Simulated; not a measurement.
**Ca3WO6 (R-3) as a reference phase**

Aim: the relaxed structure and energy per atom of Ca3WO6 (R-3), a reference for formation energies.

Calculated with an electronic-structure code; plane-wave PAW DFT, PBEsol; relaxation of a reference phase for chemical potentials; PAW set soft_1.

## (1) Starting point

The structure is trigonal, space group R-3 (No. 148). The conventional cell has a = 9.384 Å, b = 9.384 Å, c = 11.001 Å, α = 90.00°, β = 90.00°, γ = 120.00°. Ca has 6 O at 2.30 to 2.45 Å nearest. W has 6 O at 1.94 Å nearest. W has 6 O at 1.93 Å nearest. Nearest to O lie 1 W at 1.94 Å and 3 Ca at 2.30 to 2.45 Å. O has 1 W at 1.93 Å and 3 Ca at 2.31 to 2.37 Å nearest. Farther neighbours and most contacts between anions are not listed.

## (2) Reference phase

Cell and atoms are relaxed together, until forces and stress fall under their thresholds.

The input, pbesol/input.yaml:

```yaml
crystal:
  lattice:
    - [4.6920065, 2.7089312, 3.6669291]
    - [-4.6920065, 2.7089312, 3.6669291]
    - [0.0, -5.4178625, 3.6669291]
  atoms:
    - { symbol: Ca, position: [0.06595128, 0.2527922, 0.56388421] }
    - { symbol: Ca, position: [0.2527922, 0.56388421, 0.06595128] }
    - { symbol: Ca, position: [0.43611579, 0.93404872, 0.7472078] }
    - { symbol: Ca, position: [0.56388421, 0.06595128, 0.2527922] }
    - { symbol: Ca, position: [0.7472078, 0.43611579, 0.93404872] }
    - { symbol: Ca, position: [0.93404872, 0.7472078, 0.43611579] }
    - { symbol: W, position: [1.0, 0.0, 0.0] }
    - { symbol: W, position: [0.5, 0.5, 0.5] }
    - { symbol: O, position: [0.06179139, 0.93097119, 0.71857155] }
    - { symbol: O, position: [0.06902881, 0.28142845, 0.93820861] }
    - { symbol: O, position: [0.21855728, 0.5473364, 0.42233769] }
    - { symbol: O, position: [0.28142845, 0.93820861, 0.06902881] }
    - { symbol: O, position: [0.42233769, 0.21855728, 0.5473364] }
    - { symbol: O, position: [0.4526636, 0.57766231, 0.78144272] }
    - { symbol: O, position: [0.5473364, 0.42233769, 0.21855728] }
    - { symbol: O, position: [0.57766231, 0.78144272, 0.4526636] }
    - { symbol: O, position: [0.71857155, 0.06179139, 0.93097119] }
    - { symbol: O, position: [0.78144272, 0.4526636, 0.57766231] }
    - { symbol: O, position: [0.93097119, 0.71857155, 0.06179139] }
    - { symbol: O, position: [0.93820861, 0.06902881, 0.28142845] }
basis:
  ecutwfc: 420
  xc_grid: 2
hamiltonian:
  xc: pbesol
  pseudopotentials: { kind: paw, paw: { folder: soft_1 }, xc_functional: pbe }
kpoints:
  mp_grid: { grid: [4, 4, 4] }
scf:
  occupations: { method: fermi_dirac, width: 0.01 }
  max_iter: 150
output:
  forces: true
  stress: true
relax:
  f_tol: 0.01
  max_steps: 60
  cell: {}
checkpoint:
  write: "../pbesol.run"
  compress: false
  write_wavefunctions: false
  write_every: 100000
```

On the command line:

```bash
$ dft run input.yaml --threads 4 --pin off --max-ram 7536MiB --backend cpu --events-out ev --progress --plain --runs-dir out
```

Numbers of over 12 decimals in the logs are rounded to 6 here.

Output:

```text
[... repeated set-up lines and file paths are left out, and long positions are rounded to six places ...]
Engine: dft, aarch64-unknown-linux-gnu
Pseudopotentials: kind: paw
Pseudopotential: Ca, paw, valence charge 10, recommended cutoff 420 eV (normal), soft_1/Ca.paw
Pseudopotential: W, paw, valence charge 14, recommended cutoff 420 eV (normal), soft_1/W.paw
Pseudopotential: O, paw, valence charge 6, recommended cutoff 420 eV (normal), soft_1/O.paw
Functional definition: PBEsol
  exchange = pbesol_x
  correlation = pbesol_c
Crystal: 20 atoms, lattice volume = 279.647 Å³
Basis set: ecut = 420 eV, 5449 PW (Γ), exchange–correlation on 90×90×90 points (8 copies of the dense FFT grid, shifted against one another)
Bands: 100, of which v1, the nominal top of the filled ones, is band 80 counted from 1 (79 counted from 0)
Symmetry: 6 space group operations
Space group: R-3 (ITA 148), of the structure as read, at distance tolerance 6.5e-5 Å
k-points: 14 of 64
Non-local potential: Ca, projectors of the file, l = 0: 3, l = 1: 2, l = 2: 2
Non-local potential: W, projectors of the file, l = 0: 3, l = 1: 2, l = 2: 2, l = 3: 1
Non-local potential: O, projectors of the file, l = 0: 2, l = 1: 2, l = 2: 1
PAW form: soft (Blöchl's): semilocal exchange-correlation on the pseudo side does not see the compensation charge
PAW frozen core: Ca, regenerated for the run's functional, and the local potential with it (the file was generated under x = pbe(κ = 0.804, μ = 0.219515), c = pbe(β = 0.066725))
PAW frozen core: W, regenerated for the run's functional, and the local potential with it (the file was generated under x = pbe(κ = 0.804, μ = 0.219515), c = pbe(β = 0.066725))
PAW frozen core: O, regenerated for the run's functional, and the local potential with it (the file was generated under x = pbe(κ = 0.804, μ = 0.219515), c = pbe(β = 0.066725))
PAW one-centre angular grid: Ca, 110 points (default); XC on 64 Gauss nodes
PAW one-centre angular grid: W, 590 points (default); XC on 64 Gauss nodes
PAW one-centre angular grid: O, 110 points (default); XC on 64 Gauss nodes
Initial density: superposition of atomic densities (chi_scale 0.1, normalization cell, long waves kept (reshape's long-wave potential 0.04 eV rms))
Initial wavefunctions: pseudopotential atomic-orbital guess
Functional: x = pbesol(κ = 0.804, μ = 0.123457), c = pbesol(β = 0.046)
SCF iter   1: F=—  HF=-38053.860456 eV  |F-HF|=—  |Δ(HF+E_count)|=         —  Δρ=9.60e-2  dr2=6.54e1  ethr=3.10e-3  ⟨swp⟩=9.1  Hψ=6730  notcnv=0  defer=68
preconditioner: auto → Resta (q_TF=auto, 2.486 Å⁻¹)  ε∞=3.9  [insulator: Δε(μ)=3.655 eV  Ē_g=14.889 eV  σ=0.010 eV  W_gap=1.00  n_scr=80 (ndim 8)  ℏωp=25.5 eV  f_vac=0.000  D(μ)=0.00/eV (n_scr^D=0)  ε∞_Penn≈3.9]
SCF iter   2: F=—  HF=-38036.409524 eV  |F-HF|=—  |Δ(HF+E_count)|=    1.75e1  Δρ=3.33e-2  dr2=5.32e0  ethr=3.10e-3  ⟨swp⟩=6.6  Hψ=4763  notcnv=0  defer=200
SCF iter   3: F=—  HF=-38035.239647 eV  |F-HF|=—  |Δ(HF+E_count)|=    1.17e0  Δρ=1.49e-2  dr2=8.28e-1  ethr=3.10e-3  ⟨swp⟩=3.0  Hψ=2026  notcnv=0  defer=201
SCF iter   4: F=—  HF=-38035.201680 eV  |F-HF|=—  |Δ(HF+E_count)|=   3.80e-2  Δρ=1.12e-2  dr2=3.52e-1  ethr=5.17e-4  ⟨swp⟩=2.7  Hψ=2569  notcnv=0  defer=203
SCF iter   5: F=—  HF=-38035.146880 eV  |F-HF|=—  |Δ(HF+E_count)|=   5.48e-2  Δρ=3.42e-3  dr2=4.47e-2  ethr=2.20e-4  ⟨swp⟩=2.1  Hψ=1868  notcnv=0  defer=201
SCF iter   6: F=—  HF=-38035.151789 eV  |F-HF|=—  |Δ(HF+E_count)|=   4.91e-3  Δρ=1.59e-3  dr2=1.18e-2  ethr=2.80e-5  ⟨swp⟩=3.6  Hψ=2503  notcnv=0  defer=203
SCF iter   7: F=—  HF=-38035.151402 eV  |F-HF|=—  |Δ(HF+E_count)|=   3.86e-4  Δρ=5.95e-4  dr2=1.48e-3  ethr=7.35e-6  ⟨swp⟩=2.0  Hψ=1844  notcnv=0  defer=201
SCF iter   8: F=—  HF=-38035.151502 eV  |F-HF|=—  |Δ(HF+E_count)|=   9.90e-5  Δρ=1.47e-4  dr2=8.00e-5  ethr=9.28e-7  ⟨swp⟩=2.0  Hψ=1778  notcnv=0  defer=201
SCF iter   9: F=—  HF=-38035.151340 eV  |F-HF|=—  |Δ(HF+E_count)|=   1.62e-4  Δρ=2.12e-5  dr2=1.02e-6  ethr=5.00e-8  ⟨swp⟩=2.0  Hψ=1953  notcnv=0  defer=201
SCF iter  10: F=-38035.151342 eV  HF=-38035.151342 eV  |F-HF|=4.70e-8  |Δ(HF+E_count)|=   2.35e-6  Δρ=3.81e-6  dr2=4.10e-8  ethr=6.25e-11  ⟨swp⟩=3.2  Hψ=5284  notcnv=0
SCF 1 converged in 10 iterations: F = -38035.151342 eV  dr2 = 4.10e-8
  greatest PAW one-centre occupation: 1.000 electrons in one spin orbital (limit 2), on the W atom at site 7 (counted from 0), in its partial waves of l = 0
relax step   1: F+E_penalty+E_count = -38035.15134221 eV  Δ(F+E_penalty+E_count) = +0.000e0 eV  max|allowed force component| = 6.211e-2 eV/Å  Δτ_max = 0.0000 Å  P = -2.573 GPa  Ω = 279.647 Å³  (10 SCF iters, dr2 threshold 1.00e-7 eV, accepted)
[... the SCF cycles and remarks between the steps are left out from here to the last step ...]
relax step   2: F+E_penalty+E_count = -38035.21092545 eV  Δ(F+E_penalty+E_count) = -5.958e-2 eV  max|allowed force component| = 4.794e-2 eV/Å  Δτ_max = 0.0115 Å  P = +0.378 GPa  Ω = 272.767 Å³  energy of the carried Pulay correction = +1.361e-2 eV  (8 SCF iters, dr2 threshold 2.00e-6 eV, accepted)
relax step   3: F+E_penalty+E_count = -38035.21150420 eV  Δ(F+E_penalty+E_count) = -5.787e-4 eV  max|allowed force component| = 2.610e-2 eV/Å  Δτ_max = 0.0073 Å  P = +0.035 GPa  Ω = 273.789 Å³  energy of the carried Pulay correction = +1.156e-2 eV  (6 SCF iters, dr2 threshold 4.69e-7 eV, accepted)
relax step   4: F+E_penalty+E_count = -38035.21172495 eV  Δ(F+E_penalty+E_count) = -2.208e-4 eV  max|allowed force component| = 3.701e-3 eV/Å  Δτ_max = 0.0023 Å  P = -0.010 GPa  Ω = 273.828 Å³  energy of the carried Pulay correction = +1.149e-2 eV  (5 SCF iters, dr2 threshold 4.26e-8 eV, accepted)
relax step   5: F+E_penalty+E_count = -38035.20131475 eV  Δ(F+E_penalty+E_count) = +1.041e-2 eV  max|allowed force component| = 3.722e-3 eV/Å  Δτ_max = 0.0000 Å  P = -0.084 GPa  Ω = 273.828 Å³  stress off target by 8.49e-2 GPa  SCF on the basis re-selected at this cell (its energy is not comparable with the rows above)  (7 SCF iters)
relax step   6: F+E_penalty+E_count = -38035.20172098 eV  Δ(F+E_penalty+E_count) = -4.062e-4 eV  max|allowed force component| = 2.085e-3 eV/Å  Δτ_max = 0.0004 Å  P = -0.002 GPa  Ω = 273.652 Å³  energy of the carried Pulay correction = +3.512e-4 eV  (6 SCF iters, dr2 threshold 1.80e-8 eV, accepted)
iter 1 solved again at ethr=1.17e-7 eV; its pass at ethr=3.10e-3 eV (dr2=1.88e-4 eV) is discarded
SCF iter   1: F=—  HF=-38035.201578 eV  |F-HF|=—  |Δ(HF+E_count)|=         —  Δρ=6.83e-6  dr2=2.76e-8  ethr=1.17e-7  ⟨swp⟩=8.1  Hψ=10119  notcnv=0
eigensolver tolerance schedule: the retry pair's looser diagonalisation over-reported the residual by 6810.22 of it (diagonalisation noise at 0.35 of the residual, at the tolerance the schedule requests for it); [...]
SCF iter   2: F=—  HF=-38035.201338 eV  |F-HF|=—  |Δ(HF+E_count)|=   2.41e-4  Δρ=3.29e-6  dr2=8.25e-9  ethr=1.72e-11  ⟨swp⟩=3.1  Hψ=3643  notcnv=0
SCF iter   3: F=—  HF=-38035.201338 eV  |F-HF|=—  |Δ(HF+E_count)|=   6.42e-9  Δρ=2.03e-6  dr2=2.30e-9  ethr=5.16e-12  ⟨swp⟩=2.7  Hψ=1840  notcnv=0
SCF iter   4: F=—  HF=-38035.201338 eV  |F-HF|=—  |Δ(HF+E_count)|=   5.52e-9  Δρ=5.94e-7  dr2=9.25e-10  ethr=1.43e-12  ⟨swp⟩=2.1  Hψ=2267  notcnv=0
SCF iter   5: F=-38035.201338 eV  HF=-38035.201338 eV  |F-HF|=4.37e-11  |Δ(HF+E_count)|=  2.91e-11  Δρ=1.47e-7  dr2=5.53e-11  ethr=1.00e-12  ⟨swp⟩=2.8  Hψ=4543  notcnv=0
SCF 7 converged in 5 iterations: F = -38035.201338 eV  dr2 = 5.53e-11
relax step   7: F+E_penalty+E_count = -38035.20133759 eV  Δ(F+E_penalty+E_count) = +3.834e-4 eV  max|allowed force component| = 2.084e-3 eV/Å  Δτ_max = 0.0000 Å  P = -0.003 GPa  Ω = 273.652 Å³  stress off target by 5.30e-3 GPa  SCF on the basis re-selected at this cell (its energy is not comparable with the rows above)  (5 SCF iters)
basis re-selected at this cell: Δ(F+E_penalty+E_count) = +3.834e-4 eV, ΔP = -0.001 GPa vs the last step (what re-selecting the basis moved, of the pressure what is left beyond the Pulay correction that the steps carried, after the strain that the cell walked [...]
SCF converged after 5 iterations
Free energy (F): -38035.201338 eV
Harris-Foulkes:  -38035.201338 eV  (|F-HF|=4.37e-11)
Internal energy: -38035.201338 eV  (E = F + TS)
E sigma→0 (E₀):  -38035.201338 eV
Fermi energy:    8.695489 eV
--- Per-component energies (eV) ---
  E_band       = -1262.977569
  E_kinetic    = 4389.263469
  E_local      = -10846.563383  (includes V_loc(G=0)·N_el)
  E_nonlocal   = 1133.094306
  E_hartree    = 3923.728259
  E_xc         = -2145.913132
  E_vxc        = -2506.903194  (∫ρ·V_xc dr)
  E_paw        = -23845.614567  (= ΣΔE_a)
  E_vpaw       = -1279.334573  (= ΣTr[D̂ρ^β])
  E_aug_tail   = 0.009483  (compensation charges beyond the density's cutoff)
  E_ewald      = -10644.785711
  E_core_change = 1.579937  (= ΣΔE_core)
  E_smearing   = -0.000000  (= −TS)
  E_closure    = -0.000000  (closes the sum)
  Σ components = -38035.201338   (vs F -38035.201338, Δ=0.00e0)
--- Forces (eV/Å), atoms counted from 1 ---
  atom   1  Ca     0.00139125     0.00025720    -0.00127055
  atom   2  Ca    -0.00047288    -0.00133346    -0.00127055
  atom   3  Ca     0.00091837    -0.00107626     0.00127055
  atom   4  Ca    -0.00091837     0.00107626    -0.00127055
  atom   5  Ca     0.00047288     0.00133346     0.00127055
  atom   6  Ca    -0.00139125    -0.00025720     0.00127055
  atom   7  W      0.00000000     0.00000000    -0.00000000
  atom   8  W     -0.00000000     0.00000000     0.00000000
  atom   9  O     -0.00153103     0.00067323    -0.00044854
  atom  10  O     -0.00134855    -0.00098929     0.00044854
  atom  11  O      0.00028915     0.00208386    -0.00021381
  atom  12  O     -0.00018248     0.00166253     0.00044854
  atom  13  O     -0.00194925    -0.00079152    -0.00021381
  atom  14  O     -0.00166010     0.00129234     0.00021381
  atom  15  O      0.00166010    -0.00129234    -0.00021381
  atom  16  O      0.00194925     0.00079152     0.00021381
  atom  17  O      0.00018248    -0.00166253    -0.00044854
  atom  18  O     -0.00028915    -0.00208386     0.00021381
  atom  19  O      0.00134855     0.00098929    -0.00044854
  atom  20  O      0.00153103    -0.00067323     0.00044854
  max |Σ_I F_I| component: 9.54e-18 eV/Å
--- Stress (GPa, compression-positive) ---
       -0.005302       0.000000      -0.000000
       -0.000000      -0.005302      -0.000000
       -0.000000      -0.000000       0.000665
  P = ⅓ Tr σ = -0.0033 GPa (-0.033 kbar)
--- Relaxed structure (5 steps of the walk, 5 accepted, 2 SCFs on fresh bases) ---
  F+E_penalty+E_count = -38035.20133759 eV   max|allowed force component| = 2.084e-3 eV/Å   (the final SCF, on the basis selected at the relaxed cell)
  cell:  # Å, volume = 273.6520 Å³
    - [4.657309, 2.688898, 3.641984]
    - [-4.657309, 2.688898, 3.641984]
    - [-8.492122182189332e-19, -5.377797, 3.641984]
  atoms:
    - { symbol: Ca, position: [0.066840, 0.252668, 0.564343] }
    - { symbol: Ca, position: [0.252668, 0.564343, 0.066840] }
    - { symbol: Ca, position: [0.435657, 0.933160, 0.747332] }
    - { symbol: Ca, position: [0.564343, 0.066840, 0.252668] }
    - { symbol: Ca, position: [0.747332, 0.435657, 0.933160] }
    - { symbol: Ca, position: [0.933160, 0.747332, 0.435657] }
    - { symbol: W, position: [1.000000, 0.0, 0.0] }
    - { symbol: W, position: [0.5, 0.5, 0.500000] }
    - { symbol: O, position: [0.062084, 0.931282, 0.717258] }
    - { symbol: O, position: [0.068718, 0.282742, 0.937916] }
    - { symbol: O, position: [0.217288, 0.547359, 0.422031] }
    - { symbol: O, position: [0.282742, 0.937916, 0.068718] }
    - { symbol: O, position: [0.422031, 0.217288, 0.547359] }
    - { symbol: O, position: [0.452641, 0.577969, 0.782712] }
    - { symbol: O, position: [0.547359, 0.422031, 0.217288] }
    - { symbol: O, position: [0.577969, 0.782712, 0.452641] }
    - { symbol: O, position: [0.717258, 0.062084, 0.931282] }
    - { symbol: O, position: [0.782712, 0.452641, 0.577969] }
    - { symbol: O, position: [0.931282, 0.717258, 0.062084] }
    - { symbol: O, position: [0.937916, 0.068718, 0.282742] }
```

Run time: 14 min. Hardware: 4 threads of Arm Neoverse N1, shared host; peak memory 1 GiB; 5.1 min of CPU time.

Step by step:

```
step  energy less that of the first step (eV)  largest force component (eV/Å)  pressure (GPa)  volume (Å³)
   1                                   0.0000                          0.0621           -2.57       279.65
   2                                  -0.0596                          0.0479            0.38       272.77
   3                                  -0.0602                          0.0261            0.04       273.79
   4                                  -0.0604                          0.0037           -0.01       273.83
   5                                  -0.0500                          0.0037           -0.08       273.83
   6                                  -0.0504                          0.0021            0.00       273.65
  7*                                  -0.0500                          0.0021            0.00       273.65
```

Relaxation steps marked * repeat the geometry before them on a plane-wave basis chosen anew for their cell, so energy and pressure can jump there. The log counts 2 steps on a newly chosen plane-wave basis, not all of them marked here; energy and pressure can jump at such steps.

The run keeps the 6 symmetry operations that it works with, so distortions that break them were not tested.

| conventional cell, symmetrised | before | after | change |
| --- | --- | --- | --- |
| a (Å) | 9.384 | 9.315 | -0.7 % |
| b (Å) | 9.384 | 9.315 | -0.7 % |
| c (Å) | 11.001 | 10.926 | -0.7 % |
| volume (Å³/atom) | 13.98 | 13.68 | -2.1 % |

Final coordinates:

```
Ca W O
1.0
     4.65731    2.68890    3.64198
    -4.65731    2.68890    3.64198
     0.00000   -5.37780    3.64198
Ca W O
6 2 12
Direct
  0.06684 0.25267 0.56434
  0.25267 0.56434 0.06684
  0.43566 0.93316 0.74733
  0.56434 0.06684 0.25267
  0.74733 0.43566 0.93316
  0.93316 0.74733 0.43566
  0.00000 0.00000 0.00000
  0.50000 0.50000 0.50000
  0.06208 0.93128 0.71726
  0.06872 0.28274 0.93792
  0.21729 0.54736 0.42203
  0.28274 0.93792 0.06872
  0.42203 0.21729 0.54736
  0.45264 0.57797 0.78271
  0.54736 0.42203 0.21729
  0.57797 0.78271 0.45264
  0.71726 0.06208 0.93128
  0.78271 0.45264 0.57797
  0.93128 0.71726 0.06208
  0.93792 0.06872 0.28274
```

Numbers from this step:

- energy per atom on the program's zero: -1901.7601 eV

The relaxation ends with a largest force component of 0.0021 eV/Å and a pressure of 0.00 GPa.

## (3) Results

| Item | Value |
| --- | --- |
| formation energy from Ca (fcc), W (bcc) and O (O2 molecule) | -2.907 eV/atom |
| volume per atom, start and end | 13.98 and 13.68 Å³ |
| cell vectors at the end, lengths | 6.495, 6.495, 6.495 Å |

What this shows: The cell shrank by 2.1 % in volume. From the first step to the last the energy fell by 0.050 eV, across changes of basis, and the largest move was 0.009 Å (O17 and 5 other atoms alike). The energy per atom is on the program's own zero and has a meaning only in differences between runs alike.

[Logs are printed without paths, hosts, clocks, repeated set-up lines and the standing remarks that a program may print on its own settings, such as how far it seeks lower states.]

[Elemental Th, Pa, Ac and Ra were run at their measured lattice, without relaxation.]

[Hosts, paths, dates, database ids (printed as entryN), source tags and the programs' standing remarks are cut or masked in the printed files.]
